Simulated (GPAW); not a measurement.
# Angle-resolved view of monolayer H-TaSe2, part 2 of 2

Wanted: the bands by layer, the work function or ionisation potential, and valence spectra of monolayer H-TaSe2. The plain 1×1 cell leaves out the charge-density wave that the real sheet forms. Spin–orbit coupling is left out of the bands unless a step names it.

From the literature, measured:
- Band energy, lower non-dispersive band, below Fermi level: 0.9 eV (ARPES; MBE-grown monolayer on bilayer graphene; 10 K; Weak non-dispersive state, seen in the graphene K-point spectrum and overlapping graphene pi bands; charge density wave phase). “Controlling structure and interfacial interaction of monolayer TaSe2 on bilayer graphene”, 2024, pmc:11018566.
- Band energy, first non-dispersive CDW state, below Fermi level: 0.3 eV (ARPES; MBE monolayer on bilayer graphene; Weak non-dispersive feature seen near graphene K point, overlapping graphene pi bands; charge-density-wave phase on a substrate.). “Controlling structure and interfacial interaction of monolayer TaSe2 on bilayer graphene”, 2024, arxiv:2407.19207.

GPAW 26.7.0; DFT, LDA, PAW datasets of GPAW, plane waves, scalar-relativistic.

So far, work function, upper face (eV): step 3 (relaxing the atoms) 5.61.

## Step 4: Bands by layer

The main run: bands along the zone's path, the DOS and the planar potential.

run.py reads:

```python
import json
import numpy as np
from ase import Atoms
from ase.parallel import paropen
from gpaw import GPAW, PW, FermiDirac, Mixer, MixerDif, setup_paths

atoms = Atoms(['Se', 'Ta', 'Se'],
              cell=[[3.388499, -0.008033, 0.0], [1.706327, 2.927531, 0.0], [0.0, 0.0, 18.328388]],
              scaled_positions=[[0.833679, 0.833679, 0.590652], [0.500678, 0.500678, 0.5], [0.833679, 0.833679, 0.409348]],
              pbc=(True, True, True),
              magmoms=[0.0, -0.6, 0.0])
params = dict(mode=PW(420),
              xc='LDA',
              kpts={'size': (10, 10, 1), 'gamma': True},
              occupations=FermiDirac(0.02),
              nbands=-8,
              maxiter=200,
              txt='gs.txt',
              mixer=MixerDif(0.05, 8, 80))
atoms.calc = calc = GPAW(**params)
atoms.get_potential_energy()
ef = calc.get_fermi_level()
nk, ns = len(calc.get_ibz_k_points()), calc.get_number_of_spins()
out = dict(free=atoms.get_potential_energy(force_consistent=True), ef=ef, nel=calc.get_number_of_electrons(), cell=atoms.cell[:], frac=atoms.get_scaled_positions(wrap=False),
           eig=[[calc.get_eigenvalues(k, s) for k in range(nk)] for s in range(ns)], forces=atoms.get_forces(apply_constraint=False), moments=atoms.get_magnetic_moments())
out['v'] = calc.get_electrostatic_potential().mean(axis=(0, 1))
out['site_potential'] = calc.get_atomic_electrostatic_potentials()
dos = calc.dos(shift_fermi_level=False)
e = ef + np.arange(-30, 12, 0.05)
out['e'], out['dos'] = e - ef, dos.raw_dos(e, width=0.12)
kpts = [[0.5, 0.0, 0.0], [0.458333, 0.0, 0.0], [0.416667, 0.0, 0.0], [0.375, 0.0, 0.0], ..., [0.022727, -0.022727, 0.0]]  # list cut here
bands = calc.fixed_density(kpts=kpts, symmetry='off', txt='bands.txt', convergence={'bands': -2})
out['band_e'] = [[bands.get_eigenvalues(k, s) for k in range(len(kpts))] for s in range(ns)]
bands.write('bands.gpw', mode='all')
with paropen('out.json', 'w') as f:
    json.dump(out, f, default=lambda a: a.tolist())
```

The run is started by

```
OMP_NUM_THREADS=1 mpirun -n 4 gpaw python run.py > run.log
```

Wall time 2.5 min (4 MPI ranks of Arm Neoverse V1, shared host).

This step gave:

```yaml
free_energy: -21.60 eV
fermi_energy: -1.119 eV
site_moments: 0, -0.003, 0 μB
work_function_upper_face: 5.654 eV
work_function_lower_face: 5.654 eV
dos_at_the_fermi_level: 3.017 states/eV/cell
```

A(k,E), total, spin up over k along the path and E. Zero: Fermi level.

Ten even steps from '0' (0.02 eV⁻¹) to '9' (4.38 eV⁻¹), each cell a mean:
```
321121132112112334222200012113
333213333321233433443453101334
454456899755455443100113554699
002444211344310000221223234411
000000000000000000012100111000
000000000000000000000000000000
000000000000000000001000000000
000002222220000000222210001222
211220000012111222100012222000
444212455321344420000000123345
224565322356532232100022222332
222333687533222223222211224568
232113312421123222311113233331
100122000132000112343453232200
222320000012322223343433312000
134310000002342111112114420000
211220000012212222345532321000
012012211220121001221121001211
210000121000002222000000000012
000000000000000000000000000000
000000000000000000000000000000
000000000000000000000000000000
```
Columns: k along the path (Å⁻¹) from 0 to 4.00 (not evenly spaced); rows upwards: E (eV) from -7.7 to 4.72.

A(k,E), total, spin dn over k along the path and E. Zero: Fermi level.

Ten even steps from '0' (0.02 eV⁻¹) to '9' (4.39 eV⁻¹), each cell a mean:
```
321121132112112334222200012113
333213333321233433443453101333
454456899754455443100113554699
002444211344310000220223234411
000000000000000000012100111000
000000000000000000000000000000
000000000000000000001000000000
000002222220000000222210001222
211221000012111222100012222000
444212455311344420000000123345
224565322356532232100022222332
222333677533222223222211224568
232113312421123222311113233331
100122000132000112343453232200
222220000012322223343433312000
134310000002342111112114420000
211220000012212222345532321000
012012211220121001221121001211
210000121000002222000000000012
000000000000000000000000000000
000000000000000000000000000000
000000000000000000000000000000
```
Columns: k along the path (Å⁻¹) from 0 to 4.00 (not evenly spaced); rows upwards: E (eV) from -7.7 to 4.72.

A(k,E), top over k along the path and E. Zero: Fermi level.

Ten even steps from '_' (0.01 eV⁻¹) to '@' (2.65 eV⁻¹), each cell a mean:
```
::......::....--::....::....::::--==::......______..::....--
::::::....::--------::..::::::::....----::----::..__..----==
..::::--==++%%@@@@##====::::......__________....------++@@@@
____..----==::....--==--::__________________..::..::====....
________________________________________________......______
____________________________________________________________
____________________________________________________________
__________::::::::::..______________........________..::::::
....__....__________......__........__________........______
====--....::======--::..::--====::______________..------====
::--==++++==::::::--++**++--::::--::..____..::----::::--::::
::::::------==++++==::--::::::::::==--::--::....::::--==++++
::::::....--::....--::....::::::::::--........--::------::..
______..::..________::::________..::==++==++**--::--::..____
::::::--::__________..::--::::::::::::==--==--::--....______
::--==--..____________..--==::..........::....----::________
--....::..____________::::..::--------==++++--::::::..______
__..::____::..__......__..::..____..--::....::..____..::..__
::..________......__________::::::::____________________....
____________________________________________________________
____________________________________________________________
____________________________________________________________
```
Columns: k along the path (Å⁻¹) from 0 to 4.00 (not evenly spaced); rows upwards: E (eV) from -7.7 to 4.72.

A(k,E), middle over k along the path and E. Zero: Fermi level.

Ten even steps from '0' (0.01 eV⁻¹) to '9' (2.58 eV⁻¹), each cell a mean:
```
210110011011011333234310011001
532102222211123556642475200222
997445667654589986210135764576
113543100244421111441443334310
000000000000000000025200111000
000000000000000000000000000000
000000000000000000012100000000
000012211220000001354531001221
211220000013211233100024432000
234200122101343210000000000112
011232111233210011000000011211
000123577421100001111100112467
111002322310011110100001011232
000012000121000000111121111200
221120000011112222222322112000
112210000001221100001002320000
000220000013200000011111232000
001013211320110000100000001321
110000122100001110000000000022
000000000000000000000000000000
000000000000000000000000000000
000000000000000000000000000000
```
Columns: k along the path (Å⁻¹) from 0 to 4.00 (not evenly spaced); rows upwards: E (eV) from -7.7 to 4.72.

Peaks of A(k,E) at the labelled points: for each region the eleven nearest the zero at most, each over 6 % of that point's highest, and the highest may be left out; weight and spread sum the levels within three half widths or 0.3 eV, so near peaks share levels. Peaks of the spectral function, the first 40 of 100 rows:

| point | weight on | E (eV) | A (1/eV) | weight near the peak | rms spread of levels (eV) |
| --- | --- | --- | --- | --- | --- |
| S | total | -4.46 | 4.485 | 2 | 0 |
| S | total | -3.62 | 4.518 | 2 | 0.001 |
| S | total | -2.48 | 4.513 | 2 | 0.001 |
| S | total | -1.52 | 4.614 | 2 | 0 |
| S | total | -0.74 | 4.963 | 4 | 0.206 |
| S | total | -0.34 | 4.868 | 4 | 0.206 |
| S | total | 3.4 | 5.309 | 4 | 0.153 |
| S | total | 3.7 | 5.502 | 4 | 0.153 |
| S | total | 4.24 | 5.034 | 2 | 0.001 |
| S | top | -5.72 | 1.311 | 0.602 | 0.001 |
| S | top | -4.46 | 1.646 | 0.746 | 0 |
| S | top | -3.62 | 1.169 | 0.509 | 0.001 |
| S | top | -2.48 | 1.224 | 0.539 | 0.001 |
| S | top | -1.52 | 1.505 | 0.659 | 0 |
| S | top | -0.74 | 1.696 | 1.07 | 0.192 |
| S | top | -0.34 | 0.95 | 1.07 | 0.192 |
| S | top | 3.7 | 0.726 | 0.355 | 0.129 |
| S | top | 4.24 | 1.24 | 0.519 | 0.001 |
| S | middle | -5.72 | 0.616 | 0.283 | 0.001 |
| S | middle | -4.44 | 0.257 | 0.093 | 0 |
| S | middle | -3.62 | 1.342 | 0.62 | 0.001 |
| S | middle | -2.48 | 0.584 | 0.252 | 0.001 |
| S | middle | -1.52 | 0.461 | 0.188 | 0 |
| S | middle | -0.32 | 1.694 | 0.911 | 0.147 |
| S | middle | 3.4 | 3.625 | 2.443 | 0.149 |
| S | middle | 3.68 | 2.725 | 2.443 | 0.149 |
| S | middle | 4.24 | 1 | 0.31 | 0.001 |
| Γ | total | -5.58 | 4.272 | 2 | 0.001 |
| Γ | total | -1.86 | 9.824 | 6 | 0.116 |
| Γ | total | -0.74 | 8.737 | 4 | 0.012 |
| Γ | total | 0.64 | 4.441 | 2 | 0.001 |
| Γ | total | 3.52 | 14.58 | 8 | 0.064 |
| Γ | total | 4.4 | 4.833 | 2 | 0.001 |
| Γ | top | -5.58 | 0.998 | 0.467 | 0.001 |
| Γ | top | -1.86 | 1.865 | 1.333 | 0.123 |
| Γ | top | -1.66 | 1.895 | 1.333 | 0.123 |
| Γ | top | -0.74 | 2.287 | 1.049 | 0.012 |
| Γ | top | 0.64 | 1.101 | 0.494 | 0.001 |
| Γ | top | 3.52 | 4.466 | 2.444 | 0.063 |
| Γ | top | 4.4 | 1.39 | 0.567 | 0.001 |

From the Fermi level. Table of planar mean, electrostatic potential by z:

| z (Å) | planar mean, electrostatic potential (eV) |
| --- | --- |
| 0 | 5.65 |
| 1 | 5.65 |
| 2 | 5.65 |
| 3 | 5.65 |
| 4 | 5.65 |
| 5 | 5.63 |
| 6 | 5.11 |
| 7 | -4.98 |
| 8 | -7.67 |
| 9 | -18.1 |
| 10 | -5.21 |
| 11 | -15.8 |
| 12 | 4.15 |
| 13 | 5.58 |
| 14 | 5.65 |
| 15 | 5.65 |
| 16 | 5.65 |
| 17 | 5.65 |
| 18 | 5.65 |

The DOS has structure finer than the step of the table below, so its rows give means over 0.5 eV, whole bins alone (the curve runs from -15.4 to 5.05 eV). Peaks (eV: height): -12.25: 4.77, -3.55: 3.84, -2.55: 4.05, -1.45: 7.00, -0.05: 3.19, 3.25: 6.11, 3.75: 4.24.

The DOS by E, zero at the Fermi level; means over each step:

| E (eV) | DOS (states/eV/cell) |
| --- | --- |
| -15.0 | 0 |
| -14.5 | 0.0240 |
| -14.0 | 0.520 |
| -13.5 | 0.701 |
| -13.0 | 1.44 |
| -12.5 | 3.84 |
| -12.0 | 1.48 |
| -11.5 | 0 |
| -11.0 | 0 |
| -10.5 | 0 |
| -10.0 | 0 |
| -9.5 | 0 |
| -9.0 | 0 |
| -8.5 | 0 |
| -8.0 | 0 |
| -7.5 | 0 |
| -7.0 | 0 |
| -6.5 | 0 |
| -6.0 | 0.0492 |
| -5.5 | 1.12 |
| -5.0 | 1.99 |
| -4.5 | 2.38 |
| -4.0 | 2.25 |
| -3.5 | 2.53 |
| -3.0 | 1.72 |
| -2.5 | 3.28 |
| -2.0 | 1.31 |
| -1.5 | 4.68 |
| -1.0 | 2.24 |
| -0.5 | 1.10 |
| 0.0 | 2.28 |
| 0.5 | 1.06 |
| 1.0 | 0.0206 |
| 1.5 | 0 |
| 2.0 | 4.0e-4 |
| 2.5 | 1.35 |
| 3.0 | 3.69 |
| 3.5 | 4.15 |
| 4.0 | 2.67 |
| 4.5 | 1.23 |

Electrostatic potential energy averaged over the atom's compensation charge by atom:

| atom | electrostatic potential energy averaged over the atom's compensation charge (eV) |
| --- | --- |
| Se1 | -182 |
| Ta2 | -92 |
| Se3 | -182 |

States with weight above 0.08 nearest the zero at S of the zone, within the window kept, -5.7 to 4.7 eV (levels that the program groups as degenerate share a row):

| E (eV) | weight, total | weight, top | weight, middle | spin |
| --- | --- | --- | --- | --- |
| -2.48 | 1.00 | 0.27 | 0.13 | down |
| -2.48 | 1.00 | 0.27 | 0.13 | up |
| -1.52 | 1.00 | 0.33 | 0.09 | down |
| -1.52 | 1.00 | 0.33 | 0.09 | up |
| -0.74 | 1.00 | 0.36 | 0.07 | down |
| -0.74 | 1.00 | 0.36 | 0.07 | up |
| -0.33 | 1.00 | 0.17 | 0.39 | down |
| -0.33 | 1.00 | 0.17 | 0.39 | up |
| 3.39 | 1.00 | 0.04 | 0.75 | down |
| 3.40 | 1.00 | 0.04 | 0.75 | up |

States with weight above 0.08 nearest the zero at Γ of the zone, within the window kept, -5.7 to 4.7 eV (levels that the program groups as degenerate share a row):

| E (eV) | weight, total | weight, top | weight, middle | spin |
| --- | --- | --- | --- | --- |
| -1.87 | 1.00 | 0.17 | 0.41 | down |
| -1.86 | 1.00 | 0.17 | 0.41 | up |
| -1.63 | 1.00 | 0.33 | 0.06 | down |
| -1.63 | 1.00 | 0.33 | 0.06 | up |
| -0.74 | 1.00 | 0.26 | 0.14 | down |
| -0.74 | 1.00 | 0.26 | 0.14 | up |
| -0.72 | 1.00 | 0.26 | 0.14 | down |
| -0.72 | 1.00 | 0.26 | 0.14 | up |
| 0.65 | 1.00 | 0.25 | 0.20 | down |
| 0.65 | 1.00 | 0.25 | 0.20 | up |

States with weight above 0.08 nearest the zero at N of the zone, within the window kept, -5.7 to 4.7 eV (levels that the program groups as degenerate share a row):

| E (eV) | weight, total | weight, top | weight, middle | spin |
| --- | --- | --- | --- | --- |
| -2.46 | 1.00 | 0.27 | 0.13 | down |
| -2.46 | 1.00 | 0.27 | 0.13 | up |
| -1.53 | 1.00 | 0.33 | 0.09 | down |
| -1.53 | 1.00 | 0.33 | 0.09 | up |
| -0.72 | 1.00 | 0.36 | 0.07 | down |
| -0.72 | 1.00 | 0.36 | 0.07 | up |
| -0.34 | 1.00 | 0.17 | 0.39 | down |
| -0.34 | 1.00 | 0.17 | 0.39 | up |
| 3.39 | 1.00 | 0.04 | 0.75 | down |
| 3.39 | 1.00 | 0.04 | 0.75 | up |

States with weight above 0.08 nearest the zero at P of the zone, within the window kept, -5.7 to 4.7 eV (levels that the program groups as degenerate share a row):

| E (eV) | weight, total | weight, top | weight, middle | spin |
| --- | --- | --- | --- | --- |
| -2.46 | 1.00 | 0.27 | 0.13 | down |
| -2.46 | 1.00 | 0.27 | 0.13 | up |
| -1.53 | 1.00 | 0.33 | 0.09 | down |
| -1.53 | 1.00 | 0.33 | 0.09 | up |
| -0.72 | 1.00 | 0.36 | 0.07 | down |
| -0.72 | 1.00 | 0.36 | 0.07 | up |
| -0.34 | 1.00 | 0.17 | 0.39 | down |
| -0.34 | 1.00 | 0.17 | 0.39 | up |
| 3.39 | 1.00 | 0.04 | 0.75 | down |
| 3.39 | 1.00 | 0.04 | 0.75 | up |

The largest force component on a free atom is 0.021 eV/Å, so the atoms are at rest for these settings too. The work function differs by 0.04 eV from that of the relaxation's coarser mesh, a measure of the mesh error. The starting moments died away, so the state found is non-magnetic.

## Step 5: Other settings

This step: DFT, LDA, PAW datasets of GPAW, plane waves, scalar-relativistic; changed: PW cutoff = 250 (GPAW 26.7.0).

Other settings are tried.

run.py: that of step 4 with these lines changed.

```diff
@@ -11,3 +11,3 @@
               magmoms=[0.0, -0.6, 0.0])
-params = dict(mode=PW(420),
+params = dict(mode=PW(250),
               xc='LDA',
@@ -26,3 +26,2 @@
 out['v'] = calc.get_electrostatic_potential().mean(axis=(0, 1))
-out['site_potential'] = calc.get_atomic_electrostatic_potentials()
 dos = calc.dos(shift_fermi_level=False)
@@ -30,6 +29,2 @@
 out['e'], out['dos'] = e - ef, dos.raw_dos(e, width=0.12)
-kpts = [[0.5, 0.0, 0.0], [0.458333, 0.0, 0.0], [0.416667, 0.0, 0.0], [0.375, 0.0, 0.0], ..., [0.022727, -0.022727, 0.0]]  # list cut here
-bands = calc.fixed_density(kpts=kpts, symmetry='off', txt='bands.txt', convergence={'bands': -2})
-out['band_e'] = [[bands.get_eigenvalues(k, s) for k in range(len(kpts))] for s in range(ns)]
-bands.write('bands.gpw', mode='all')
 with paropen('out.json', 'w') as f:
```

Elapsed: 38 s, on 4 MPI ranks.

The run finished with changed settings (PW cutoff = 250); it serves as a test.

The two runs compared:

| quantity | this run | sound run | difference |
| --- | --- | --- | --- |
| free energy (eV) | -21.366 | -21.598 | 0.231 |
| Fermi energy (eV) | -1.1168 | -1.1188 | 0.00198 |
| absolute magnetization (μB) | 0.0062337 | 0.0033531 | 0.00288 |
| work function, upper face (eV) | 5.6565 | 5.6545 | 0.00200 |
| work function, lower face (eV) | 5.6565 | 5.6545 | 0.00200 |
| DOS at the Fermi level (states/eV/cell) | 3.021 | 3.017 | 0.00400 |

The two runs differ clearly in the free energy: -21.4 eV against -21.6 eV.

## Step 6: Summary of results

| Quantity | Value |
| --- | --- |
| work function | 5.65 eV |

The Fermi level of monolayer H-TaSe2 lies 5.65 eV below the vacuum. No difference from the measured values is worked out, since they weren't matched one to one with these outputs. This material forms a charge-density wave below an ordering temperature, which the 1×1 cell can't hold. Runs of this task that aren't shown: a run on the same cell and settings as one shown (GPAW). Small or evenly spaced maxima in the DOS and spectra can be ripples of the k-mesh. Spin–orbit coupling is left out, which matters for the heavy atoms here.

[Logs are printed without paths, hosts, clocks, repeated set-up lines and the standing remarks that a program may print on its own settings, such as how far it seeks lower states.]

[Hosts, paths, dates, database ids (printed as entryN), source tags and the programs' standing remarks are cut or masked in the printed files.]

[Maps of the electrostatic potential energy from the unnamed code leave out the sawtooth potential of an applied field or a dipole correction, so their vacuum need not be flat; work functions include it.]
